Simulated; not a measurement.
# MgSc2S4 (Fd-3m): Sc_i (6-fold void), q = +2, part 2 of 2

How does the lattice of MgSc2S4 (Fd-3m) respond to Sc_i (6-fold void) at charge +2, and which states lie at the filling edge? The model is a cell of 56 host atoms with 1 Sc put in.

Plane-wave PAW DFT, PBEsol; relaxation and single points of a defect supercell at fixed charge in a uniform background.

So far: Set-up; Geometry, PBEsol.

### 3. Single point

Level of this step: plane-wave PAW DFT, PBEsol; single point of a charged defect supercell on the structure relaxed with PBEsol.

The relaxed structure is kept and the sampling changed to a 2×2×2 shifted mesh. This run also reports how far each state near the gap is spread, and the spin density at the nuclei.

The sampling is now a 2×2×2 shifted mesh.

The input, qp2_M1.point/input.yaml:

```yaml
crystal:
  checkpoint: "../qp2_M1.relax.run"
  host: checkpoint
total_charge: 2
basis:
  ecutwfc: 420
  xc_grid: 2
hamiltonian:
  xc: pbesol
kpoints:
  mp_grid: { grid: [2, 2, 2], shift: [0.5, 0.5, 0.5] }
magnetization:
  spin_polarized: true
  initial_magnetization: 1
  spin_locking: { lock_magnetization: hard }
scf:
  occupations: { method: fermi_dirac, width: 0.01 }
  max_iter: 80
output:
  forces: true
  eigenvalues: true
  charged_corrections:
    epsilon: 6.61
    static_epsilon: 15.67
    defect_position: [0.25, 0.25, 0.007651]
  eigenstates: { localisation: true }
  populations: true
  efg: {}
checkpoint:
  read: "../qp2_M1.relax.run"
  write: "../qp2_M1.point.run"
  compress: false
  write_wavefunctions: false
  write_every: 100000
```

Run with:

```bash
$ dft run input.yaml --threads 4 --pin off --max-ram 14131MiB --backend cpu --events-out ev --progress --plain --runs-dir out
```

Numbers of over 12 decimals in the logs are rounded to 6 here.

What it wrote:

```text
[...]
crystal.checkpoint: the structure is that of <dir>, a `relax` run, at its step 35: its result, under pbesol at a charge of 2 e; 57 atoms read, 0 with a starting moment; crystal.structure_sha256 for this input is
[...]
Crystal: 57 atoms, lattice volume = 1184.527 Å³
Basis set: ecut = 420 eV, 23031 PW (Γ), exchange–correlation on 144×144×144 points (8 copies of the dense FFT grid, shifted against one another)
Bands: 286, of which v1, the nominal top of the filled ones, is band 229 counted from 1 (228 counted from 0)
Symmetry: 1 space group operations
[...]
k-points: 4 of 8 (time reversal used)
[...]
Stability of the state it starts from, as read at its close in the collinear treatment: not read negative (Ritz values of 1 − χ₀K, real part plus size of imaginary part, from 1.1 to 1.4, by its mixing steps under no symmetry); [...]
Starting moments: Σ|m| = 1 μB on 57 of 57 sites; this step starts from the density that it was given
[...]
iter 1 solved again at ethr=1.43e-6 eV; its pass at ethr=3.10e-3 eV (dr2=6.56e-3 eV) is discarded
[...]
SCF iter   8: F=-79625.149946 eV  HF=-79625.149946 eV  |F-HF|=3.06e-10  |Δ(HF+E_count)|=   8.48e-9  Δρ=4.76e-7 (↑4.76e-7 ↓3.35e-7)  dr2=1.17e-8  dr2_m=2.56e-10  M=1.000 μB ∫|m|=1.089 μB  ethr=2.19e-11  ⟨swp⟩=2.0  Hψ=7315  notcnv=0
SCF 1 converged in 8 iterations: F = -79625.149946 eV  dr2 = 1.17e-8
[...]
SCF converged after 8 iterations
[...]
Magnetization: 1.0000 μB (229.0000 up, 228.0000 down)
Absolute magnetization: 1.0882 μB (∫|ρ↑−ρ↓|, with the PAW one-centre terms)
[...]
Per-site moments (μB) at R_I (Å): [(0.0029094, 1.006477), (0.00281654, 1.005074), (0.00279012, 0.952398), [... 54 left out ...]
Free energy (F): -79625.149946 eV
[...]
Internal energy: -79625.149932 eV  (E = F + TS)
E sigma→0 (E₀):  -79625.149939 eV
Entropy (-TS):   -0.000014 eV (-0.000 meV/atom)
Fermi energy:    7.822955 (↑ 7.852640, ↓ 6.981642) eV
[...]
--- Forces (eV/Å), atoms counted from 1 ---
  atom   1  Mg     0.00194842    -0.00226232    -0.00522580
  atom   2  Mg     0.00354799    -0.00275770    -0.00119682
  [... 1 atom left out ...]
  atom   4  Mg    -0.00998679    -0.00365597    -0.00618873
  atom   5  Mg     0.00558205     0.01283552     0.00029240
  [... 11 atoms left out ...]
  atom  17  Sc    -0.01842553     0.01521736    -0.00461699
  [... 3 atoms left out ...]
  atom  21  Sc     0.01360289    -0.01424685     0.00725389
  [... 3 atoms left out ...]
  atom  25  S      0.00077307    -0.00379467    -0.00348372
  [... 3 atoms left out ...]
  atom  29  S      0.00081596    -0.00169847    -0.00753433
  [... 19 atoms left out ...]
  atom  49  S     -0.00795961    -0.01454639    -0.00635101
  [... 3 atoms left out ...]
  atom  53  S      0.00524692     0.00084413    -0.00007527
  [... 3 atoms left out ...]
  atom  57  Sc     0.00516204     0.01086428     0.01546464
  max |Σ_I F_I| component: 4.90e-6 eV/Å
--- PAW observables at the nuclei: V_zz in 10²¹ V/m², potentials from the cell's mean, atoms counted from 1 ---
  atom   1  Mg V_zz =    +0.123440   η = 0.2708   by run symmetry: allowed
            electrostatic potential = -1100.989386 V   contact ρ = 7763.249778 e/Å³   contact ρ_s (e/Å³): all electrons +0.118804, valence +0.117274
  [... 4 lines on atoms farther from the defect left out ...]
  atom   4  Mg V_zz =    -2.417397   η = 0.0250   by run symmetry: allowed
[...]
atom   5  Mg V_zz =    -0.475569   η = 0.6949   by run symmetry: allowed
[...]
atom  17  Sc V_zz =    +3.048203   η = 0.4431   by run symmetry: allowed
[...]
atom  21  Sc V_zz =    -0.725355   η = 0.9614   by run symmetry: allowed
[...]
atom  25  S  V_zz =    -2.364400   η = 0.8634   by run symmetry: allowed
[...]
atom  29  S  V_zz =    +3.321258   η = 0.6749   by run symmetry: allowed
[...]
atom  49  S  V_zz =    +1.730385   η = 0.0647   by run symmetry: allowed
[...]
atom  53  S  V_zz =    +0.986141   η = 0.4321   by run symmetry: allowed
[...]
atom  57  Sc V_zz =    -0.378026   η = 0.2711   by run symmetry: allowed
[...]
--- Charged-cell corrections in eV (Makov–Payne, q = +2.000 e, ε = 6.610 of the electrons, 15.670 with the ions) ---
[...]
E_corr1          = +1.168343  (monopole, q²α_M/2εL)
  F Makov-Payne    = n/a  (the rows are of the electrons' constant alone; dft place-levels tells what screens the charge)
[...]
--- Band table (eV; the first three rows and the last of 8) ---
[...]
[... further k-points left out ...]
--- Löwdin populations: 57 sites ---
  site symbol       q [e]    m [muB]
     0     Mg      8.5505     0.0056
     1     Mg      8.5502     0.0054
  [... 1 atom left out ...]
     3     Mg      8.5362     0.0030
     4     Mg      8.5374     0.0078
  [... 11 atoms left out ...]
    16     Sc     10.1645     0.0969
  [... 3 atoms left out ...]
    20     Sc     10.1692     0.0292
  [... 3 atoms left out ...]
    24      S      6.6015    -0.0026
  [... 3 atoms left out ...]
    28      S      6.6490    -0.0010
  [... 19 atoms left out ...]
    48      S      6.6767    -0.0001
  [... 3 atoms left out ...]
    52      S      6.4610    -0.0051
  [... 3 atoms left out ...]
    56     Sc     10.2821     0.2736
  spilling = 0.005044 (of n_electrons = 457.000000)
```

It took 4.3 min on 4 threads of Arm Neoverse V1, shared host; peak memory 6.3 GiB; 16 min of CPU time.

Reading the cycles: dr2 is the Hartree energy of the density residual (eV), the measure of convergence; HF is the Harris–Foulkes estimate of the energy, which meets the free energy F at convergence.

Under PBEsol at a 2×2×2 shifted mesh the largest force component on this structure is 0.03 eV/Å.

States next to the filling edge at the first k-point, on the run's own zero (eigenstates.tsv). The participation number counts the atoms that a state is spread over, of 57; bands count from 0.

```csv
spin,band,energy (eV),occupation,participation,largest share on,share
down,222,5.503,1.00,26.6,S36,0.08
down,223,5.671,1.00,34.2,S37,0.05
down,224,5.754,1.00,30.1,S31,0.05
down,225,5.779,1.00,30.8,S31,0.07
down,226,6.016,1.00,35.4,S32,0.06
down,227,6.077,1.00,29.6,S32,0.07
down,228,7.919,0.00,24.0,Sc57,0.12
down,229,7.992,0.00,21.2,Sc57,0.10
down,230,8.035,0.00,22.5,Sc15,0.10
down,231,8.312,0.00,29.7,Sc18,0.07
down,232,8.322,0.00,26.0,Sc14,0.08
up,223,5.666,1.00,34.1,S37,0.05
up,224,5.751,1.00,30.1,S31,0.05
up,225,5.776,1.00,30.9,S31,0.07
up,226,6.013,1.00,35.5,S32,0.06
up,227,6.074,1.00,29.5,S32,0.07
up,228,7.763,1.00,15.7,Sc57,0.19
up,229,7.944,0.00,21.5,Sc57,0.12
up,230,8.006,0.00,21.4,Sc57,0.11
up,231,8.275,0.00,30.3,Sc18,0.07
up,232,8.298,0.00,26.0,Sc14,0.09
up,233,8.322,0.00,21.5,Sc15,0.10
```

Under PBEsol at the first k-point of a 2×2×2 shifted mesh, the highest filled state is spin up, spread over 16 of 57 atoms, and the lowest empty one, 0.16 eV above it, is spin down, spread over 24 of 57 atoms.

Löwdin populations of the atoms near the centre, and their excess over far atoms of the same element, which can also hold differences between inequivalent host sites (the log counts sites from 0):

| atom | distance from the centre (Å) | electrons | excess |
| --- | --- | --- | --- |
| Sc57 | 2.06 | 10.282 | 0.123 |
| S29 | 2.20 | 6.649 | -0.034 |
| S25 | 2.21 | 6.602 | -0.081 |
| S53 | 2.30 | 6.461 | -0.222 |
| S49 | 2.35 | 6.677 | -0.006 |
| Sc17 | 2.38 | 10.165 | 0.005 |
| Sc21 | 2.40 | 10.169 | 0.010 |
| Mg1 | 3.72 | 8.551 | -0.004 |

The largest moments in the atoms' spheres: Sc57 0.15, Sc17 0.05, Sc18 0.05, Sc14 0.05, Sc13 0.05, Sc11 0.03 μB.

Isotropic hyperfine couplings from the contact spin densities (Fermi contact term with core polarisation, no dipolar part), the largest:

```csv
atom,isotope,distance from the centre (Å),contact spin density (e/Å³),A (MHz)
Sc57,45Sc,2.06,0.0700,11.3
Mg6,25Mg,5.97,0.170,-6.9
Mg4,25Mg,4.00,0.147,-6.0
Sc17,45Sc,2.38,-0.0348,-5.6
Sc18,45Sc,5.72,-0.0337,-5.4
Mg5,25Mg,3.99,0.129,-5.2
Mg1,25Mg,3.72,0.119,-4.8
Mg2,25Mg,6.34,0.115,-4.7
Mg3,25Mg,6.57,0.113,-4.6
Mg8,25Mg,7.88,0.0966,-3.9
```

### 4. Outcome

```json
{"charge": "+2", "total moment": "1.00 μB, locked in the input", "energy gained in the first finished relaxation of this state as set up": "6.44 eV, from the start as set up", "largest displacement from the places given at the start": "2.06 Å", "neighbours of Sc57": "S 2.49, S 2.57, S 2.57, S 2.70, S 2.71, S 2.76 Å", "highest filled state at the first k-point": "spin up, spread over 16 of 57 atoms", "lowest empty state at the first k-point": "0.16 eV above it, spin down, spread over 24 of 57 atoms", "largest contact hyperfine coupling": "11.3 MHz (45Sc, Sc57)"}
```

At charge +2 the cell relaxes by 6.44 eV from its start (a figure that depends in part on that start) in its first finished relaxation; after the last one (PBEsol) atoms stand up to 2.06 Å from the places given at the start; at the first k-point the highest filled state is spread over 16 of 57 atoms and the lowest empty one lies 0.16 eV above it. The energy fell by 6.441 eV from the randomly displaced start; against the sites as typed, Sc57 ends farthest off, by 2.06 Å, once the mean shift is taken out. Sc57 ends 2.06 Å from where it was put, so the defect's name tells the start alone. Limits: PBEsol makes the gap too small and tends to spread out bound carriers.

[Logs are printed without paths, hosts, clocks, repeated set-up lines and the standing remarks that a program may print on its own settings, such as how far it seeks lower states.]

[Hosts, paths, dates, database ids (printed as entryN), source tags and the programs' standing remarks are cut or masked in the printed files.]

[A defect's name tells the site on which it was built; relaxed atoms can leave that site.]

[For some hosts the program warned that the k-mesh of the response run may be too coarse for force constants and the static dielectric constant; such warnings are not shown here.]
